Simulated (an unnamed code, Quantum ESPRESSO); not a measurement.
## K2Se (Fm-3m): modes at Γ and the response to a field

Which modes does K2Se (Fm-3m) have at the zone centre?

Method: DFT LDA, scalar-relativistic, plane waves, PseudoDojo norm-conserving pseudopotentials, in Quantum ESPRESSO 7.5.

### 1. Set-up

It takes space group Fm-3m (No. 225, cubic). Conventional cell: a = 7.676 Å, b = 7.676 Å, c = 7.676 Å, α = 90.00°, β = 90.00°, γ = 90.00°. Nearest to K lie 4 Se at 3.32 Å. Nearest to Se lie 8 K at 3.32 Å. Farther neighbours and most contacts between anions are not listed.

### 2. A probe with smearing

A cheap run with smearing and empty bands tells whether the crystal has a gap, which decides between fixed occupations and smearing later on.

probe.in reads:

```
 &control
    calculation='scf',
    prefix='x',
    outdir='./tmp',
    pseudo_dir='./pseudo',
    tprnfor=.true.,
    tstress=.true.,
    verbosity='high',
 /
 &system
    ibrav=0,
    nat=3,
    ntyp=2,
    ecutwfc=78.0,
    occupations='smearing',
    smearing='gaussian',
    degauss=0.01,
 /
 &electrons
    conv_thr=1.0d-07,
    mixing_beta=0.7,
    electron_maxstep=100,
 /
ATOMIC_SPECIES
 K      39.0983  K.upf
 Se     78.9710  Se.upf
CELL_PARAMETERS angstrom
    -3.838000000    0.000000000    3.838000000
     0.000000000    3.838000000    3.838000000
    -3.838000000    3.838000000    0.000000000
ATOMIC_POSITIONS crystal
 K      0.750000000   0.750000000   0.750000000
 K      0.250000000   0.250000000   0.250000000
 Se     0.000000000   0.000000000   0.000000000
K_POINTS automatic
 4 4 4 0 0 0
```

Started as:

```console
OMP_NUM_THREADS=1 mpirun -n 4 pw.x -nk 4 -in probe.in > probe.out
```

What it wrote:

```text
[banners, grids, parts of the stress and lines that vanish by symmetry left out]
Program PWSCF v.7.5
     Message from routine setup:
     using ibrav=0 with symmetry is DISCOURAGED, use correct ibrav instead
[...]
kinetic-energy cutoff     =      78.0000  Ry
     charge density cutoff     =     312.0000  Ry
     scf convergence threshold =      1.0E-07
[...]
Exchange-correlation= SLA  PW   NOGX NOGC
                           (   1   4   0   0   0   0   0)
[...]
48 Sym. Ops., with inversion, found
[...]
(     0          1          0      )
                  (     0          0          1      )
[...]
(  0.0000000  1.0000000  0.0000000 )
                  ( -0.0000000 -0.0000000  1.0000000 )
[...]
(     1          0         -1      )
                  (     0          0         -1      )
[...]
(     0          1         -1      )
                  (     0          1          0      )
[...]
( -1.0000000  0.0000000  0.0000000 )
                  (  0.0000000  1.0000000 -0.0000000 )
[...]
number of k points=     8  Gaussian smearing, width (Ry)=  0.0100
[...]
End of self-consistent calculation
[...]
the Fermi energy is     3.4721 ev
!    total energy              =    -362.29218364 Ry
[...]
convergence has been achieved in   8 iterations
[...]
atom    1 type  1   force =    -0.00000000   -0.00000000   -0.00000000
     atom    2 type  1   force =     0.00000000    0.00000000    0.00000000
     atom    3 type  2   force =     0.00000000    0.00000000    0.00000000
[...]
Total force =     0.000000     Total SCF correction =     0.000000
[...]
total   stress  (Ry/bohr**3)                   (kbar)     P=      -16.12
[...]
XML data file, charge density, pseudopotentials, collected wavefunctions

   JOB DONE.
```

It took 7.7 s on 4 MPI ranks of Arm Neoverse V1, shared host; 30 s of CPU time.

This step gave:

```
volume per atom   : 37.69 Å³
pressure          : -1.612 GPa
gap on the k-mesh : 1.895 eV
```

A gap of 1.9 eV opens on this mesh, so the crystal is taken as an insulator; the start stands at -1.6 GPa.

### 3. Relaxation

The harmonic expansion starts where the forces on the atoms vanish, and stress shifts the frequencies, so cell and atoms are relaxed with tight thresholds.

relax.in reads:

```
 &control
    calculation='vc-relax',
    prefix='x',
    outdir='./tmp',
    pseudo_dir='./pseudo',
    tprnfor=.true.,
    tstress=.true.,
    forc_conv_thr=2.0d-05,
    etot_conv_thr=1.0d-07,
    nstep=40,
 /
 &system
    ibrav=0,
    nat=3,
    ntyp=2,
    ecutwfc=78.0,
    occupations='fixed',
    nbnd=19,
 /
 &electrons
    conv_thr=1.0d-11,
    mixing_beta=0.7,
    electron_maxstep=100,
 /
 &ions
 /
 &cell
    press_conv_thr=0.1,
 /
ATOMIC_SPECIES
 K      39.0983  K.upf
 Se     78.9710  Se.upf
CELL_PARAMETERS angstrom
    -3.838000000    0.000000000    3.838000000
     0.000000000    3.838000000    3.838000000
    -3.838000000    3.838000000    0.000000000
ATOMIC_POSITIONS crystal
 K      0.750000000   0.750000000   0.750000000
 K      0.250000000   0.250000000   0.250000000
 Se     0.000000000   0.000000000   0.000000000
K_POINTS automatic
 6 6 6 0 0 0
```

Started as:

```console
OMP_NUM_THREADS=1 mpirun -n 4 pw.x -nk 4 -in relax.in > relax.out
```

What it wrote:

```text
[banners, grids, parts of the stress and lines that vanish by symmetry left out]
[banner, memory and clock lines left out]
Program PWSCF v.7.5

[...]
kinetic-energy cutoff     =      78.0000  Ry
     charge density cutoff     =     312.0000  Ry
     scf convergence threshold =      1.0E-11
[...]
energy convergence thresh.=      1.0E-07
     force convergence thresh. =      2.0E-05
     press convergence thresh. =      1.0E-01
     Exchange-correlation= SLA  PW   NOGX NOGC
                           (   1   4   0   0   0   0   0)
[...]
48 Sym. Ops., with inversion, found
[...]
number of k points=    16
[...]
End of self-consistent calculation
[...]
highest occupied, lowest unoccupied level (ev):     2.6835    4.5793
!    total energy              =    -362.29223288 Ry
[...]
convergence has been achieved in  14 iterations
[...]
atom    1 type  1   force =    -0.00000000    0.00000000   -0.00000000
     atom    2 type  1   force =     0.00000000    0.00000000   -0.00000000
     atom    3 type  2   force =     0.00000000   -0.00000000    0.00000000
     Total force =     0.000000     Total SCF correction =     0.000000
[...]
total   stress  (Ry/bohr**3)                   (kbar)     P=      -16.18
[...]
number of bfgs steps    =   0
[...]
CELL_PARAMETERS (angstrom)
[...]
ATOMIC_POSITIONS (crystal)
K                0.7500000000        0.7500000000        0.7500000000
K                0.2500000000        0.2500000000        0.2500000000
Se              -0.0000000000        0.0000000000       -0.0000000000
[...]
New effective cutoffs (rho, wfc):  312.99   78.42
[...]
End of self-consistent calculation
[...]
highest occupied, lowest unoccupied level (ev):     2.7393    4.6514
!    total energy              =    -362.29289509 Ry
[...]
convergence has been achieved in   8 iterations
[...]
atom    1 type  1   force =     0.00000000    0.00000000    0.00000000
     atom    2 type  1   force =    -0.00000000   -0.00000000   -0.00000000
     atom    3 type  2   force =    -0.00000000   -0.00000000   -0.00000000
     Total force =     0.000000     Total SCF correction =     0.000000
[...]
total   stress  (Ry/bohr**3)                   (kbar)     P=      -14.85
[...]
number of bfgs steps    =   1
[...]
WARNING: bfgs curvature condition failed, Theta= 0.877
[...]
CELL_PARAMETERS (angstrom)
[...]
ATOMIC_POSITIONS (crystal)
K                0.7500000000        0.7500000000        0.7500000000
[...]
New effective cutoffs (rho, wfc):  315.60   79.07
[...]
End of self-consistent calculation
[...]
highest occupied, lowest unoccupied level (ev):     2.8245    4.7614
!    total energy              =    -362.29377415 Ry
[...]
convergence has been achieved in  10 iterations
[...]
atom    1 type  1   force =     0.00000000    0.00000000    0.00000000
     atom    2 type  1   force =    -0.00000000    0.00000000   -0.00000000
     atom    3 type  2   force =     0.00000000    0.00000000    0.00000000
     Total force =     0.000000     Total SCF correction =     0.000000
[...]
total   stress  (Ry/bohr**3)                   (kbar)     P=      -12.79
[...]
number of bfgs steps    =   2
[...]
CELL_PARAMETERS (angstrom)
[...]
ATOMIC_POSITIONS (crystal)
[...]
Total force =     0.000000     Total SCF correction =     0.000000
[...]
total   stress  (Ry/bohr**3)                   (kbar)     P=       -4.33
[...]
number of bfgs steps    =   4
[...]
CELL_PARAMETERS (angstrom)
[...]
ATOMIC_POSITIONS (crystal)
[...]
New effective cutoffs (rho, wfc):  330.66   82.85
[...]
highest occupied, lowest unoccupied level (ev):     3.3322    5.4105
!    total energy              =    -362.29603369 Ry
[...]
convergence has been achieved in   9 iterations
[...]
Total force =     0.000000     Total SCF correction =     0.000000
[...]
total   stress  (Ry/bohr**3)                   (kbar)     P=        0.29
[...]
number of bfgs steps    =   5
[...]
CELL_PARAMETERS (angstrom)
[...]
ATOMIC_POSITIONS (crystal)
[...]
New effective cutoffs (rho, wfc):  330.34   82.77
[...]
highest occupied, lowest unoccupied level (ev):     3.3214    5.3968
!    total energy              =    -362.29603464 Ry
[...]
convergence has been achieved in   7 iterations
[...]
atom    2 type  1   force =    -0.00000000   -0.00000000    0.00000000
     atom    3 type  2   force =    -0.00000000    0.00000000    0.00000000
     Total force =     0.000000     Total SCF correction =     0.000000
[...]
total   stress  (Ry/bohr**3)                   (kbar)     P=       -0.01
[...]
number of bfgs steps    =   6
[...]
small trust_radius: resetting bfgs history
[...]
CELL_PARAMETERS (angstrom)
[...]
ATOMIC_POSITIONS (crystal)
[...]
New effective cutoffs (rho, wfc):  330.35   82.77
[...]
End of self-consistent calculation
[...]
highest occupied, lowest unoccupied level (ev):     3.3214    5.3968
!    total energy              =    -362.29603464 Ry
[...]
convergence has been achieved in   2 iterations
[...]
atom    1 type  1   force =    -0.00000000   -0.00000000    0.00000000
     atom    2 type  1   force =     0.00000000    0.00000000    0.00000000
     atom    3 type  2   force =     0.00000000    0.00000000    0.00000000
     Total force =     0.000000     Total SCF correction =     0.000000
[...]
total   stress  (Ry/bohr**3)                   (kbar)     P=       -0.01
[...]
bfgs converged in   8 scf cycles and   7 bfgs steps
[...]
End of BFGS Geometry Optimization
     Final enthalpy           =    -362.2960346416 Ry
     File ./tmp/x.bfgs deleted, as requested
[...]
CELL_PARAMETERS (angstrom)
[...]
ATOMIC_POSITIONS (crystal)
[...]
K                0.2500000000        0.2500000000        0.2500000000
Se              -0.0000000000        0.0000000000       -0.0000000000
[...]
Final scf calculation at the relaxed structure.
[...]
kinetic-energy cutoff     =      78.0000  Ry
     charge density cutoff     =     312.0000  Ry
     scf convergence threshold =      1.0E-13
[...]
press convergence thresh. =      1.0E-01
     Exchange-correlation= SLA  PW   NOGX NOGC
                           (   1   4   0   0   0   0   0)
[...]
48 Sym. Ops., with inversion, found
[...]
number of k points=    16
[...]
c_bands:  1 eigenvalues not converged
     c_bands:  1 eigenvalues not converged
     c_bands:  1 eigenvalues not converged
[...]
End of self-consistent calculation
[...]
highest occupied, lowest unoccupied level (ev):     3.3214    5.3968
!    total energy              =    -362.29578431 Ry
[...]
convergence has been achieved in  18 iterations
[...]
atom    1 type  1   force =     0.00000000   -0.00000000   -0.00000000
     atom    2 type  1   force =     0.00000000    0.00000000    0.00000000
     atom    3 type  2   force =     0.00000000    0.00000000   -0.00000000
     Total force =     0.000000     Total SCF correction =     0.000000
[...]
total   stress  (Ry/bohr**3)                   (kbar)     P=       -1.23
[...]
XML data file, charge density, pseudopotentials, collected wavefunctions
```

Run time: 2 min. Hardware: 4 MPI ranks.

The steps of the relaxation:

```csv
step,energy less that of the first step (eV),largest force (eV/Å),pressure (GPa),volume (Å³)
1,0.0000,0.0000,-1.62,113.07
2,-0.0090,0.0000,-1.48,112.14
3,-0.0210,0.0000,-1.28,110.75
4,-0.0354,0.0000,-0.96,108.70
5,-0.0486,0.0000,-0.43,105.66
6,-0.0517,0.0000,0.03,103.27
7,-0.0517,0.0000,0.00,103.42
8,-0.0517,0.0000,0.00,103.42
9,-0.0483,0.0000,-0.12,103.42
```

```csv
"conventional cell, symmetrised",before,after,change
a (Å),7.676,7.451,-2.9 %
b (Å),7.676,7.451,-2.9 %
c (Å),7.676,7.451,-2.9 %
volume (Å³/atom),37.69,34.47,-8.5 %
```

Final coordinates:

```
K Se
1.0
    -3.72555    0.00000    3.72555
     0.00000    3.72555    3.72555
    -3.72555    3.72555    0.00000
K Se
2 1
Cartesian
  -5.5883 5.5883 5.5883
  -1.8628 1.8628 1.8628
  0.0000 0.0000 0.0000
```

The last row of the table of steps is pw.x's closing run on a basis chosen anew for the final cell, so its energy can jump.

This step gave:

| Quantity | Value |
| --- | --- |
| volume per atom | 34.47 Å³ |
| pressure | -0.123 GPa |
| gap on the k-mesh | 2.075 eV |

The volume changes by -8.5 % from the cell with which this run began.

### 4. Ground state

The response is built on this ground state, so it is converged far tighter than an energy would need. With a gap, occupations are fixed, which also allows the response to an electric field.

scf.in reads:

```
 &control
    calculation='scf',
    prefix='x',
    outdir='./tmp',
    pseudo_dir='./pseudo',
    tprnfor=.true.,
    tstress=.true.,
 /
 &system
    ibrav=0,
    nat=3,
    ntyp=2,
    ecutwfc=78.0,
    occupations='fixed',
    nbnd=19,
 /
 &electrons
    conv_thr=1.0d-12,
    mixing_beta=0.7,
    electron_maxstep=100,
 /
ATOMIC_SPECIES
 K      39.0983  K.upf
 Se     78.9710  Se.upf
CELL_PARAMETERS angstrom
    -3.725547025    0.000000000    3.725547025
     0.000000000    3.725547025    3.725547025
    -3.725547025    3.725547025    0.000000000
ATOMIC_POSITIONS crystal
 K      0.750000000   0.750000000   0.750000000
 K      0.250000000   0.250000000   0.250000000
 Se     0.000000000   0.000000000   0.000000000
K_POINTS automatic
 6 6 6 0 0 0
```

Started as:

```console
OMP_NUM_THREADS=1 mpirun -n 4 pw.x -nk 4 -in scf.in > scf.out
```

What it wrote:

```text
[banners, grids, parts of the stress and lines that vanish by symmetry left out]
[banner, memory and clock lines left out]
Program PWSCF v.7.5

[...]
kinetic-energy cutoff     =      78.0000  Ry
     charge density cutoff     =     312.0000  Ry
     scf convergence threshold =      1.0E-12
[...]
Exchange-correlation= SLA  PW   NOGX NOGC
                           (   1   4   0   0   0   0   0)
[...]
48 Sym. Ops., with inversion, found
[...]
number of k points=    16
[...]
End of self-consistent calculation
[...]
highest occupied, lowest unoccupied level (ev):     3.3214    5.3968
!    total energy              =    -362.29578431 Ry
[...]
convergence has been achieved in  13 iterations
[...]
atom    1 type  1   force =    -0.00000000    0.00000000   -0.00000000
     atom    2 type  1   force =    -0.00000000   -0.00000000    0.00000000
     atom    3 type  2   force =    -0.00000000   -0.00000000    0.00000000
     Total force =     0.000000     Total SCF correction =     0.000000
[...]
total   stress  (Ry/bohr**3)                   (kbar)     P=       -1.23
[...]
XML data file, charge density, pseudopotentials, collected wavefunctions
```

Run time: 18 s. Hardware: 4 MPI ranks.

The cell stands at -0.12 GPa, close enough for phonons.

(Continued in part 2 of 3.)

[Host names and launcher messages were left out of these logs when they were recorded.]

[Logs are printed without paths, hosts, clocks, repeated set-up lines and the standing remarks that a program may print on its own settings, such as how far it seeks lower states.]

[Hosts, paths, dates, database ids (printed as entryN), source tags and the programs' standing remarks are cut or masked in the printed files.]
